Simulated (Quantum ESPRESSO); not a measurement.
# Bands by layer and vacuum level of monolayer T-NbTe2

How far below the vacuum do the levels of monolayer T-NbTe2 lie, and where along the normal do they sit? The plain 1×1 cell leaves out the charge-density wave that the real sheet forms. Spin–orbit coupling is left out of the bands unless a step names it.

Main program and level: Quantum ESPRESSO 7.5; DFT, PBEsol, plane waves, ultrasoft GBRV pseudopotentials, scalar-relativistic, in the first sound run; inputs show where later runs differ.

### Step 1. Starting point

It takes space group P-3m1 (No. 164, trigonal). The conventional cell has a = 3.720 Å, b = 3.720 Å, c = 7.148 Å, α = 90.00°, β = 90.00°, γ = 120.00°. Nearest to Te lie 3 Nb at 2.81 Å. Nb has 6 Te at 2.81 Å nearest. Farther neighbours and most contacts between anions are not listed.

Structure file:

```cif
data_structure
_symmetry_space_group_name_H-M 'P 1'
_symmetry_Int_Tables_number 1
_cell_length_a 3.7205
_cell_length_b 3.7205
_cell_length_c 7.1483
_cell_angle_alpha 90.000
_cell_angle_beta 90.000
_cell_angle_gamma 120.000
_cell_volume 85.69
loop_
_atom_site_label
_atom_site_type_symbol
_atom_site_fract_x
_atom_site_fract_y
_atom_site_fract_z
_atom_site_occupancy
Te1 Te 0.33333 0.66667 0.25437 1
Te2 Te 0.66667 0.33333 0.74563 1
Nb3 Nb 0.00000 0.00000 0.00000 1
```

### Step 2. The crystal that the slab is cut from

The crystal itself, as given and without relaxation, is the reference for what the surface changes.

The input, scf.in:

```
&control
  calculation = 'scf'
  prefix = 'pes'
  outdir = './tmp'
  pseudo_dir = './pp'
  tprnfor = .true.
  tstress = .true.
/
&system
  ibrav = 0
  nat = 3
  ntyp = 2
  ecutwfc = 40.0
  ecutrho = 200.0
  occupations = 'smearing'
  nbnd = 17
  smearing = 'fd'
  degauss = 0.00367
/
&electrons
  conv_thr = 1.8e-08
  mixing_beta = 0.5
  electron_maxstep = 120
/
ATOMIC_SPECIES
Te 127.6000 te_pbesol_v1.uspp.F.UPF
Nb 92.9064 nb_pbesol_v1.uspp.F.UPF
CELL_PARAMETERS angstrom
 3.720464079 0.000000000 0.000000000
 -1.860232040 3.222016406 0.000000000
 0.000000000 0.000000000 7.148266468
ATOMIC_POSITIONS crystal
Te 0.333333333 0.666666667 0.254367770
Te 0.666666667 0.333333333 0.745632230
Nb 0.000000000 0.000000000 0.000000000
K_POINTS automatic
6 6 4 0 0 0
```

The run is started by

```bash
OMP_NUM_THREADS=1 mpirun -n 4 pw.x -nk 4 -in scf.in > scf.out
```

What it wrote:

```text
Program PWSCF v.7.5 starts

     This program is part of the open-source Quantum ESPRESSO suite
     for quantum simulation of materials; please cite
         "P. Giannozzi et al., J. Phys.:Condens. Matter 21 395502 (2009);
         "P. Giannozzi et al., J. Phys.:Condens. Matter 29 465901 (2017);
         "P. Giannozzi et al., J. Chem. Phys. 152 154105 (2020);
          URL
     in publications or presentations arising from this work. More details at

     Parallel version (MPI & OpenMP), running on       4 processor cores
     Number of MPI processes:                 4
     Threads/MPI process:                     1

     MPI processes distributed on     1 nodes
     353353 MiB available memory on the printing compute node when the environment starts

     Current dimensions of program PWSCF are:
     Max number of different atomic species (ntypx) = 10
     Max number of k-points (npk) =  40000
     Max angular momentum in pseudopotentials (lmaxx) =  4
     Message from routine setup:
     using ibrav=0 with symmetry is DISCOURAGED, use correct ibrav instead

     K-points division:     npool     =       4
     Subspace diagonalization in iterative solution of the eigenvalue problem:
     a serial algorithm will be used

     G-vector sticks info
     --------------------
     sticks:   dense  smooth     PW     G-vecs:    dense   smooth      PW
     Sum         673     547    163                27601    19753    3287

     Using Slab Decomposition

     bravais-lattice index     =            0
     lattice parameter (alat)  =       7.0307  a.u.
     unit-cell volume          =     578.2587 (a.u.)^3
     number of atoms/cell      =            3
     number of atomic types    =            2
     number of electrons       =        25.00
     number of Kohn-Sham states=           17
     kinetic-energy cutoff     =      40.0000  Ry
     charge density cutoff     =     200.0000  Ry
     scf convergence threshold =      1.8E-08
     mixing beta               =       0.5000
     number of iterations used =            8  plain     mixing
     Exchange-correlation= SLA  PW   PSX  PSC
                           (   1   4  10   8   0   0   0)

     celldm(1)=   7.030658  celldm(2)=   0.000000  celldm(3)=   0.000000
     celldm(4)=   0.000000  celldm(5)=   0.000000  celldm(6)=   0.000000

     crystal axes: (cart. coord. in units of alat)
               a(1) = (   1.000000   0.000000   0.000000 )
               a(2) = (  -0.500000   0.866025   0.000000 )
               a(3) = (   0.000000   0.000000   1.921337 )

     reciprocal axes: (cart. coord. in units 2 pi/alat)
               b(1) = (  1.000000  0.577350 -0.000000 )
               b(2) = (  0.000000  1.154701  0.000000 )
               b(3) = (  0.000000 -0.000000  0.520471 )

     PseudoPot. # 1 for Te read from file:
     ./pp/te_pbesol_v1.uspp.F.UPF
     Pseudo is Ultrasoft + core correction, Zval =  6.0
     Generated by new atomic code, or converted to UPF format
     Using radial grid of  891 points,  5 beta functions with:
                l(1) =   0
                l(2) =   0
                l(3) =   1
                l(4) =   1
                l(5) =   2
     Q(r) pseudized with  6 coefficients,  rinner =    1.800   1.800   1.800
                                                       1.800   1.800

     PseudoPot. # 2 for Nb read from file:
     ./pp/nb_pbesol_v1.uspp.F.UPF
     Pseudo is Ultrasoft + core correction, Zval = 13.0
     Generated by new atomic code, or converted to UPF format
     Using radial grid of  887 points,  6 beta functions with:
                l(1) =   0
                l(2) =   0
                l(3) =   1
                l(4) =   1
                l(5) =   2
                l(6) =   2
     Q(r) pseudized with  6 coefficients,  rinner =    1.000   1.000   1.000
                                                       1.000   1.000

     atomic species   valence    mass     pseudopotential
     Te                6.00   127.60000     Te( 1.00)
     Nb               13.00    92.90640     Nb( 1.00)

     12 Sym. Ops., with inversion, found

   Cartesian axes

     site n.     atom                  positions (alat units)
         1        Te     tau(   1) = (  -0.0000000   0.5773503   0.4887263  )
         2        Te     tau(   2) = (   0.5000000   0.2886751   1.4326110  )
         3        Nb     tau(   3) = (   0.0000000   0.0000000   0.0000000  )

     number of k points=    24  Fermi-Dirac smearing, width (Ry)=  0.0037
                       cart. coord. in units 2pi/alat
        k(    1) = (   0.0000000   0.0000000   0.0000000), wk =   0.0138889
        k(    2) = (   0.0000000   0.0000000   0.1301177), wk =   0.0277778
        k(    3) = (   0.0000000   0.0000000  -0.2602354), wk =   0.0138889
        k(    4) = (   0.0000000   0.1924501   0.0000000), wk =   0.0833333
        k(    5) = (   0.0000000   0.1924501   0.1301177), wk =   0.0833333
        k(    6) = (   0.0000000   0.1924501  -0.2602354), wk =   0.0833333
        k(    7) = (   0.0000000   0.3849002   0.0000000), wk =   0.0833333
        k(    8) = (   0.0000000   0.3849002   0.1301177), wk =   0.0833333
        k(    9) = (   0.0000000   0.3849002  -0.2602354), wk =   0.0833333
        k(   10) = (   0.0000000  -0.5773503   0.0000000), wk =   0.0416667
        k(   11) = (   0.0000000  -0.5773503   0.1301177), wk =   0.0833333
        k(   12) = (   0.0000000  -0.5773503  -0.2602354), wk =   0.0416667
        k(   13) = (   0.1666667   0.2886751   0.0000000), wk =   0.0833333
        k(   14) = (   0.1666667   0.2886751   0.1301177), wk =   0.1666667
        k(   15) = (   0.1666667   0.2886751  -0.2602354), wk =   0.0833333
        k(   16) = (   0.1666667   0.4811252   0.0000000), wk =   0.1666667
        k(   17) = (   0.1666667   0.4811252   0.1301177), wk =   0.1666667
        k(   18) = (   0.1666667   0.4811252  -0.2602354), wk =   0.1666667
        k(   19) = (   0.3333333   0.5773503   0.0000000), wk =   0.0277778
        k(   20) = (   0.3333333   0.5773503   0.1301177), wk =   0.0555556
        k(   21) = (   0.3333333   0.5773503  -0.2602354), wk =   0.0277778
        k(   22) = (   0.0000000   0.1924501  -0.1301177), wk =   0.0833333
        k(   23) = (   0.0000000   0.3849002  -0.1301177), wk =   0.0833333
        k(   24) = (  -0.1666667   0.4811252  -0.1301177), wk =   0.1666667

     Dense  grid:    27601 G-vectors     FFT dimensions: (  32,  32,  64)

     Smooth grid:    19753 G-vectors     FFT dimensions: (  30,  30,  60)

     Estimated max dynamical RAM per process >      46.49 MB

     Estimated total dynamical RAM >     165.76 MB

[...]
total cpu time spent up to now is        2.1 secs

     total energy              =    -170.88258526 Ry
     estimated scf accuracy    <       0.04836325 Ry

     iteration #  4     ecut=    40.00 Ry     beta= 0.50
     Davidson diagonalization with overlap
     ethr =  1.93E-04,  avg # of iterations =  1.0

     total cpu time spent up to now is        2.3 secs

     total energy              =    -170.88549726 Ry
     estimated scf accuracy    <       0.00262123 Ry

     iteration #  5     ecut=    40.00 Ry     beta= 0.50
     Davidson diagonalization with overlap
     ethr =  1.05E-05,  avg # of iterations =  2.6

     total cpu time spent up to now is        2.5 secs

     total energy              =    -170.88588935 Ry
     estimated scf accuracy    <       0.00072018 Ry

     iteration #  6     ecut=    40.00 Ry     beta= 0.50
     Davidson diagonalization with overlap
     ethr =  2.88E-06,  avg # of iterations =  1.6

     total cpu time spent up to now is        2.7 secs

     total energy              =    -170.88601370 Ry
     estimated scf accuracy    <       0.00004665 Ry

     iteration #  7     ecut=    40.00 Ry     beta= 0.50
     Davidson diagonalization with overlap
     ethr =  1.87E-07,  avg # of iterations =  1.8

     total cpu time spent up to now is        2.9 secs

     total energy              =    -170.88602195 Ry
     estimated scf accuracy    <       0.00000025 Ry

     iteration #  8     ecut=    40.00 Ry     beta= 0.50
     Davidson diagonalization with overlap
     ethr =  9.85E-10,  avg # of iterations =  6.2

     total cpu time spent up to now is        3.2 secs

     total energy              =    -170.88602271 Ry
     estimated scf accuracy    <       0.00000002 Ry

     iteration #  9     ecut=    40.00 Ry     beta= 0.50
     Davidson diagonalization with overlap
     ethr =  9.79E-11,  avg # of iterations =  2.5

     total cpu time spent up to now is        3.5 secs

     total energy              =    -170.88602271 Ry
     estimated scf accuracy    <       0.00000002 Ry

     iteration # 10     ecut=    40.00 Ry     beta= 0.50
     Davidson diagonalization with overlap
     ethr =  7.26E-11,  avg # of iterations =  2.0

     total cpu time spent up to now is        3.7 secs

     End of self-consistent calculation

          k = 0.0000 0.0000 0.0000 (  2445 PWs)   bands (ev):

   -46.9319 -23.0076 -23.0076 -22.9731  -4.1107  -2.9843   3.0184   6.2431
     6.2431   7.7473   7.9839   8.4516   8.4516   9.3659   9.3659  11.9028
    11.9028

          k = 0.0000 0.0000 0.1301 (  2463 PWs)   bands (ev):

   -46.9319 -23.0076 -23.0076 -22.9731  -4.0112  -3.1465   3.4333   6.2532
     6.2532   6.4952   8.4478   8.4478   8.6819   9.2940   9.2940  12.0430
    12.0430

          k = 0.0000 0.0000-0.2602 (  2476 PWs)   bands (ev):

   -46.9319 -23.0076 -23.0076 -22.9731  -3.8598  -3.3574   4.1048   5.4807
     6.2634   6.2634   8.4440   8.4440   8.8976   9.2266   9.2266  12.1845
    12.1845

          k = 0.0000 0.1925 0.0000 (  2462 PWs)   bands (ev):

   -46.9299 -23.0375 -23.0145 -22.9664  -3.7860  -2.8338   3.4335   5.4699
     6.3340   6.7331   7.7969   7.8564   8.0273   9.2021   9.7568  11.2193
    11.7885

          k = 0.0000 0.1925 0.1301 (  2454 PWs)   bands (ev):

   -46.9299 -23.0375 -23.0145 -22.9664  -3.6968  -2.9672   3.7622   5.3603
     6.3144   6.5840   7.1600   7.8220   8.4041   9.6237   9.8581  11.0365
    11.5884

          k = 0.0000 0.1925-0.2602 (  2444 PWs)   bands (ev):

   -46.9299 -23.0375 -23.0145 -22.9664  -3.5413  -3.1700   4.4767   4.8237
     6.3389   6.5477   6.7579   7.7698   8.4410   9.8020   9.8946  10.8463
    11.7709

          k = 0.0000 0.3849 0.0000 (  2474 PWs)   bands (ev):

   -46.9258 -23.0967 -23.0284 -22.9531  -2.9833  -2.4899   4.1125   4.4926
     4.7973   6.2011   6.6051   7.5085   7.7812   9.6917   9.7520  11.8682
    12.0238

          k = 0.0000 0.3849 0.1301 (  2465 PWs)   bands (ev):

   -46.9258 -23.0967 -23.0283 -22.9531  -2.9729  -2.4969   3.9167   4.3021
     5.1326   6.1397   7.0584   7.5281   7.6327   9.8157  10.1618  11.0404
    11.7029

          k = 0.0000 0.3849-0.2602 (  2476 PWs)   bands (ev):

[...]
11.5879

          k = 0.0000-0.5774 0.0000 (  2472 PWs)   bands (ev):

[...]
12.1532

          k = 0.0000-0.5774 0.1301 (  2462 PWs)   bands (ev):

[...]
11.8631

          k = 0.0000-0.5774-0.2602 (  2472 PWs)   bands (ev):

[...]
11.9634

          k = 0.1667 0.2887 0.0000 (  2473 PWs)   bands (ev):

[...]
12.2575

          k = 0.1667 0.2887 0.1301 (  2472 PWs)   bands (ev):

[...]
11.7902

          k = 0.1667 0.2887-0.2602 (  2470 PWs)   bands (ev):

[...]
11.2910

          k = 0.1667 0.4811 0.0000 (  2475 PWs)   bands (ev):

[...]
11.7398

          k = 0.1667 0.4811 0.1301 (  2479 PWs)   bands (ev):

[...]
11.6946

          k = 0.1667 0.4811-0.2602 (  2480 PWs)   bands (ev):

[...]
12.0989

          k = 0.3333 0.5774 0.0000 (  2475 PWs)   bands (ev):

[...]
10.9464

          k = 0.3333 0.5774 0.1301 (  2478 PWs)   bands (ev):

[...]
11.4251

          k = 0.3333 0.5774-0.2602 (  2484 PWs)   bands (ev):

   -46.9228 -23.0899 -23.0899 -22.9433  -2.1759  -2.1759   4.2280   4.2280
     4.2818   5.2436   5.9034   5.9034   9.2066   9.2066   9.5418  11.8913
    11.8913

          k = 0.0000 0.1925-0.1301 (  2454 PWs)   bands (ev):

   -46.9299 -23.0375 -23.0145 -22.9664  -3.6873  -2.9816   3.8170   5.3034
     6.3598   6.7554   7.0266   7.7429   8.3397   9.4894   9.7140  11.0554
    11.9652

          k = 0.0000 0.3849-0.1301 (  2465 PWs)   bands (ev):

   -46.9258 -23.0967 -23.0283 -22.9531  -2.8667  -2.6292   4.1565   4.5077
     5.0984   6.1145   6.1858   7.5323   7.8896   9.5537   9.7896  11.9082
    12.1907

          k =-0.1667 0.4811-0.1301 (  2479 PWs)   bands (ev):

   -46.9238 -23.1108 -23.0507 -22.9465  -2.3989  -2.3582   3.6351   4.2989
     5.3823   5.5625   5.9141   6.2448   8.8377   9.3811  10.1462  10.8586
    12.3829

     the Fermi energy is     8.4731 ev

!    total energy              =    -170.88602272 Ry
     estimated scf accuracy    <          7.7E-10 Ry
     smearing contrib. (-TS)   =      -0.00196167 Ry
     internal energy E=F+TS    =    -170.88406105 Ry

     The total energy is F=E-TS. E is the sum of the following terms:
     one-electron contribution =     -75.85216103 Ry
     hartree contribution      =      46.47670655 Ry
     xc contribution           =     -46.97290055 Ry
     ewald contribution        =     -94.53570602 Ry

     convergence has been achieved in  10 iterations

     Forces acting on atoms (cartesian axes, Ry/au):

     atom    1 type  1   force =     0.00000000    0.00000000   -0.00436962
     atom    2 type  1   force =     0.00000000    0.00000000    0.00436962
     atom    3 type  2   force =     0.00000000    0.00000000    0.00000000

     Total force =     0.006180     Total SCF correction =     0.000039

     Computing stress (Cartesian axis) and pressure

          total   stress  (Ry/bohr**3)                   (kbar)     P=      -32.02
  -0.00024701  -0.00000000  -0.00000000          -36.34       -0.00       -0.00
  -0.00000000  -0.00024701  -0.00000000           -0.00      -36.34       -0.00
  -0.00000000  -0.00000000  -0.00015891           -0.00       -0.00      -23.38

     XML data file, charge density, pseudopotentials, collected wavefunctions

     Called by init_run:

     Called by electrons:

     Called by c_bands:

     Called by *egterg:

     Called by h_psi:
                                        0.00s GPU  (     218 calls)

     General routines

     Parallel routines

=------------------------------------------------------------------------------=
   JOB DONE.
=------------------------------------------------------------------------------=
```

Run time: 4.7 s. Hardware: 4 MPI ranks of Intel Xeon 6975P-C (Granite Rapids), shared host.

This step gave:

* free energy: -2325.0228 eV
* Fermi energy: 8.473 eV
* pressure: -3.202 GPa

At this lattice the functional leaves a pressure of -3.2 GPa, which narrows the bands against the functional's own equilibrium.

The run ends at a pressure of -3.20 GPa, with forces up to 0.11 eV/Å.

[end of part 1 of 7]

[Logs are printed without paths, hosts, clocks, repeated set-up lines and the standing remarks that a program may print on its own settings, such as how far it seeks lower states.]

[Hosts, paths, dates, database ids (printed as entryN), source tags and the programs' standing remarks are cut or masked in the printed files.]

[Maps of the electrostatic potential energy from the unnamed code leave out the sawtooth potential of an applied field or a dipole correction, so their vacuum need not be flat; work functions include it.]
